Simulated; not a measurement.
# CdSe (P6_3mc): the host for defect calculations

Before any defect goes in: CdSe (P6_3mc) at rest, and how it screens a charge.

Program: an electronic-structure code. Level of theory: plane-wave PAW DFT, r2SCAN; relaxation of the host's cell and atoms; PAW set soft_1, in the first sound run; inputs show where later runs differ. Results are calculated unless marked as measured.

Most raw output is cut from this account.

### 1. Set-up

It takes space group P6_3mc (No. 186, hexagonal). The conventional cell has a = 4.300 Å, b = 4.300 Å, c = 7.000 Å, α = 90.00°, β = 90.00°, γ = 120.00°. Cd has 4 Se at 2.63 Å nearest. Nearest to Se lie 4 Cd at 2.63 Å. Farther neighbours and most contacts between anions are not listed.

### 2. Host cell relaxation

Lattice and positions are set free, within the symmetry that the program keeps.

cell/input.yaml reads:

```yaml
crystal:
  lattice:
    - [4.3, 0.0, 0.0]
    - [-2.15, 3.7239092, 0.0]
    - [0.0, 0.0, 7.0]
  atoms:
    - { symbol: Cd, position: [0.333333, 0.666667, 0.0] }
    - { symbol: Cd, position: [0.666667, 0.333333, 0.5] }
    - { symbol: Se, position: [0.333333, 0.666667, 0.376] }
    - { symbol: Se, position: [0.666667, 0.333333, 0.876] }
basis:
  ecutwfc: 500
  xc_grid: 2
hamiltonian:
  xc: r2scan
  pseudopotentials: { kind: paw, paw: { folder: soft_1 } }
kpoints:
  mp_grid: { grid: [8, 8, 4] }
scf:
  occupations: { method: fixed }
  max_iter: 100
relax:
  f_tol: 0.005
  max_steps: 60
  cell: {}
output:
  forces: true
  stress: true
checkpoint:
  write: "../cell.run"
  compress: false
  write_wavefunctions: false
  write_every: 100000
```

The run is started by

```bash
dft run input.yaml --threads 32 --pin off --max-ram 56524MiB --backend cuda --events-out ev --progress --plain --runs-dir out --max-vram 78GiB
```

It took 4.3 s on 1 × NVIDIA GB200 with 32 threads of Arm Neoverse V2, shared host; peak memory 1.2 GiB; 9.2 s of CPU time.

Relaxation path:

| step | energy less that of the first step (eV) | largest force component (eV/Å) | pressure (GPa) | volume (Å³) |
| --- | --- | --- | --- | --- |
| 1 | 0.0000 | 0.0087 | 1.63 | 112.09 |
| 2 | -0.0124 | 0.0010 | -0.61 | 116.88 |
| 3 | -0.0156 | 0.0006 | -0.03 | 115.53 |
| 4* | -0.0168 | 0.0006 | -0.03 | 115.53 |

Relaxation steps marked * repeat the geometry before them on a plane-wave basis chosen anew for their cell, so energy and pressure can jump there.

| conventional cell, symmetrised | before | after | change |
| --- | --- | --- | --- |
| a (Å) | 4.300 | 4.341 | +1.0 % |
| b (Å) | 4.300 | 4.341 | +1.0 % |
| c (Å) | 7.000 | 7.080 | +1.1 % |
| volume (Å³/atom) | 28.02 | 28.88 | +3.1 % |

Final coordinates:

```xyz
4
Lattice="4.3409 0.0000 0.0000 -2.1704 3.7593 0.0000 0.0000 0.0000 7.0797" Properties=species:S:1:pos:R:3 pbc="T T T"
Cd    0.0000    2.5062    0.0004
Cd    2.1704    1.2531    3.5402
Se    0.0000    2.5062    2.6615
Se    2.1704    1.2531    6.2014
```

This step gave:

- pressure: -0.03080 GPa

The relaxation ends with a largest force component of 5.9e-4 eV/Å and a pressure of -0.03 GPa.

### 3. Dielectric tensors of the host

The response to a uniform electric field gives the electronic dielectric tensor.

This step: plane-wave PAW DFPT, PBEsol; dielectric tensors, Born charges and zone-centre modes of the host; PAW set soft_1.

eps/input.yaml reads:

```yaml
crystal:
  lattice:
    - [4.3408983867, 0.0, 0.0]
    - [-2.1704491933, 3.7593282781, 0.0]
    - [0.0, 0.0, 7.0796634709]
  atoms:
    - { symbol: Cd, position: [0.3333333333, 0.6666666667, 5.72239e-05] }
    - { symbol: Cd, position: [0.6666666667, 0.3333333333, 0.5000572239] }
    - { symbol: Se, position: [0.3333333333, 0.6666666667, 0.3759427761] }
    - { symbol: Se, position: [0.6666666667, 0.3333333333, 0.8759427761] }
basis:
  ecutwfc: 420
hamiltonian:
  xc: pbesol
  pseudopotentials: { kind: paw, paw: { folder: soft_1 }, xc_functional: pbe }
kpoints:
  mp_grid: { grid: [6, 6, 4] }
scf:
  occupations: { method: fixed }
  max_iter: 100
phonons:
  method: dfpt
  dielectric: true
  rigid_motions: translations
```

The job ended after 18 s (1 × NVIDIA GB200 with 32 threads; peak memory 5.4 GiB; 2.4 min of CPU time).

Electronic dielectric tensor:

```
8.02 0.00 0.00
0.00 8.02 0.00
0.00 0.00 8.09
```

Static dielectric tensor:

```
11.43  0.00  0.00
 0.00 11.43  0.00
 0.00  0.00 12.09
```

The principal values of the electronic dielectric tensor are 8.02, 8.02 and 8.09. The principal values of the static dielectric tensor are 11.43, 11.43 and 12.09.

### 4. Primitive cell on a dense mesh

A dense mesh gives the host's converged energy, against which the supercell's sampling is tested.

This step: plane-wave PAW DFT, r2SCAN; single point of the host's primitive cell on a dense mesh; PAW set soft_1.

dense/input.yaml reads:

```yaml
crystal:
  lattice:
    - [4.3408983867, 0.0, 0.0]
    - [-2.1704491933, 3.7593282781, 0.0]
    - [0.0, 0.0, 7.0796634709]
  atoms:
    - { symbol: Cd, position: [0.3333333333, 0.6666666667, 5.72239e-05] }
    - { symbol: Cd, position: [0.6666666667, 0.3333333333, 0.5000572239] }
    - { symbol: Se, position: [0.3333333333, 0.6666666667, 0.3759427761] }
    - { symbol: Se, position: [0.6666666667, 0.3333333333, 0.8759427761] }
basis:
  ecutwfc: 500
  xc_grid: 2
hamiltonian:
  xc: r2scan
  pseudopotentials: { kind: paw, paw: { folder: soft_1 } }
kpoints:
  mp_grid: { grid: [8, 8, 4] }
scf:
  occupations: { method: fermi_dirac, width: 0.01 }
  max_iter: 80
```

Elapsed: 1.3 s, on 1 × NVIDIA GB200 with 32 threads; peak memory 1.1 GiB; 2.7 s of CPU time.

### 5. Self-consistent run

This step: plane-wave PAW DFT, r2SCAN; single point of the defect-free supercell, a test of its k-points; PAW set soft_1.

System of this step: CdSe (P6_3mc). The cell holds 72 atoms: 36 Cd and 36 Se. Its edges and angles: a = 13.023 Å, b = 13.023 Å, c = 14.159 Å, α = 90.0°, β = 90.0°, γ = 120.0°.

pristine.sampling/input.yaml reads:

```yaml
crystal:
  lattice:
    - [13.02269516, 0.0, 0.0]
    - [-6.51134758, 11.2779848343, 0.0]
    - [0.0, 0.0, 14.1593269417]
  atoms:
    - { symbol: Cd, position: [0.1111111111, 0.2222222222, 2.8612e-05] }
    - { symbol: Cd, position: [0.2222222222, 0.1111111111, 0.250028612] }
    - { symbol: Se, position: [0.1111111111, 0.2222222222, 0.187971388] }
    - { symbol: Se, position: [0.2222222222, 0.1111111111, 0.437971388] }
    - { symbol: Cd, position: [0.1111111111, 0.2222222222, 0.500028612] }
    - { symbol: Cd, position: [0.2222222222, 0.1111111111, 0.7500286119] }
    - { symbol: Se, position: [0.1111111111, 0.2222222222, 0.687971388] }
    - { symbol: Se, position: [0.2222222222, 0.1111111111, 0.937971388] }
[... 60 atom lines left out ...]
    - { symbol: Cd, position: [0.7777777778, 0.8888888889, 0.500028612] }
    - { symbol: Cd, position: [0.8888888889, 0.7777777778, 0.7500286119] }
    - { symbol: Se, position: [0.7777777778, 0.8888888889, 0.687971388] }
    - { symbol: Se, position: [0.8888888889, 0.7777777778, 0.937971388] }
basis:
  ecutwfc: 500
  xc_grid: 2
hamiltonian:
  xc: r2scan
  pseudopotentials: { kind: paw, paw: { folder: soft_1 } }
kpoints:
  mp_grid: { grid: [1, 1, 1], shift: [0.25, 0.25, 0.25] }
scf:
  occupations: { method: fermi_dirac, width: 0.01 }
  max_iter: 80
```

It took 2.8 s on 1 × NVIDIA GB200 with 32 threads; peak memory 1.5 GiB.

Numbers from this step:

```
energy over dense mesh : -0.01374 eV/atom
```

### 6. Defect free supercell relaxed from its symmetric sites

This cell, the one that will hold the defects, is built from the relaxed host. Its coarser k-points can move the atoms a little, so it is relaxed from the symmetric sites, as the reference for the test of stability.

This step: plane-wave PAW DFT, r2SCAN; relaxation of the defect-free supercell from its symmetric sites; PAW set soft_1.

pristine.symmetric/input.yaml, as its differences from pristine.sampling/input.yaml of step 5:

```diff
@@ -89 +89,12 @@
   max_iter: 80
+output:
+  forces: true
+relax:
+  f_tol: 0.01
+  max_steps: 60
+  escape_saddle: false
+checkpoint:
+  write: "../pristine.symmetric.run"
+  compress: false
+  write_wavefunctions: false
+  write_every: 100000
```

Wall time 5 s (1 × NVIDIA GB200 with 32 threads); peak memory 1.6 GiB; 12 s of CPU time.

Step by step:

| step | energy less that of the first step (eV) | largest force component (eV/Å) |
| --- | --- | --- |
| 1 | 0.0000 | 0.0176 |
| 2 | -0.0034 | 0.0026 |

First to last step the energy falls by 0.003 eV; the largest move, 0.008 Å, is that of Cd61 and 34 other atoms alike.

### 7. Defect free supercell relaxed from displaced atoms

This step: plane-wave PAW DFT, r2SCAN; relaxation of the defect-free supercell from random displacements, a test of the host's stability; PAW set soft_1.

pristine.rattled/input.yaml, as its differences from pristine.symmetric/input.yaml of step 6:

```diff
@@ -93,6 +93,6 @@
   f_tol: 0.01
-  max_steps: 60
-  escape_saddle: false
+  max_steps: 120
+  random_displacement: { amplitude: 0.08, seed: 7225 }
 checkpoint:
-  write: "../pristine.symmetric.run"
+  write: "../pristine.rattled.run"
   compress: false
```

The job ended after 11 s (1 × NVIDIA GB200 with 32 threads; peak memory 1.7 GiB).

Step by step:

| step | energy less that of the first step (eV) | largest force component (eV/Å) |
| --- | --- | --- |
| 1 | 0.0000 | 1.0870 |
| 2 | -0.6669 | 0.7548 |
| 3 | -1.3169 | 0.0207 |
| 4 | -1.3169 | 0.0201 |
| 5 | -1.3185 | 0.0110 |
| 6 | -1.3189 | 0.0054 |

The atoms that moved most (Å, from the sites as typed, ahead of the random displacement, the mean shift of all atoms taken out):

| atom | dx | dy | dz | length |
| --- | --- | --- | --- | --- |
| Cd1 | -0.012 | 0.008 | -0.004 | 0.015 |
| Cd46 | 0.012 | -0.008 | -0.003 | 0.015 |
| Cd9 | -0.012 | 0.007 | -0.003 | 0.014 |
| Cd18 | 0.012 | -0.007 | -0.002 | 0.014 |
| Cd30 | 0.012 | -0.006 | -0.003 | 0.014 |
| Cd53 | -0.012 | 0.007 | -0.003 | 0.014 |
| Cd70 | 0.011 | -0.007 | -0.004 | 0.014 |
| Cd13 | -0.012 | 0.006 | -0.001 | 0.013 |

The relaxation ends 18 meV an atom lower than the displaced start, with a largest force component of 0.0054 eV/Å.

### 8. Summary of results

```json
{
  "primitive cell vectors, lengths": "4.341, 4.341, 7.080 Å",
  "electronic dielectric constant": "principal values (8.02, 8.02, 8.09)",
  "static dielectric constant": "principal values (11.43, 11.43, 12.09)",
  "gap on the k-mesh of the response run (PBEsol)": "0.48 eV",
  "supercell relaxed in its symmetry less the displaced and relaxed one": "0.000 eV",
  "energy an atom at one point at (¼, ¼, ¼) less that on the dense mesh": "-0.014 eV"
}
```

In words: Step 7: The energy fell by 1.319 eV from the randomly displaced start; against the sites as typed, Cd1 ends farthest off, by 0.02 Å, once the mean shift is taken out. The displaced cell ends within 0.01 eV of the symmetric one relaxed in its symmetry, so no lower structure shows in this supercell. The k-mesh can miss the band edges, so this gap is an upper bound at this level. All at zero temperature.

[Logs are printed without paths, hosts, clocks, repeated set-up lines and the standing remarks that a program may print on its own settings, such as how far it seeks lower states.]

[Hosts, paths, dates, database ids (printed as entryN), source tags and the programs' standing remarks are cut or masked in the printed files.]

[Runs of the host that timed out are not shown.]

[For some hosts the program warned that the k-mesh of the response run may be too coarse for force constants and the static dielectric constant; such warnings are not always shown.]

[The program warned that the k-mesh of a response run behind this text may be too coarse: force constants, and the static dielectric constant and all else formed from them, are not shown converged.]
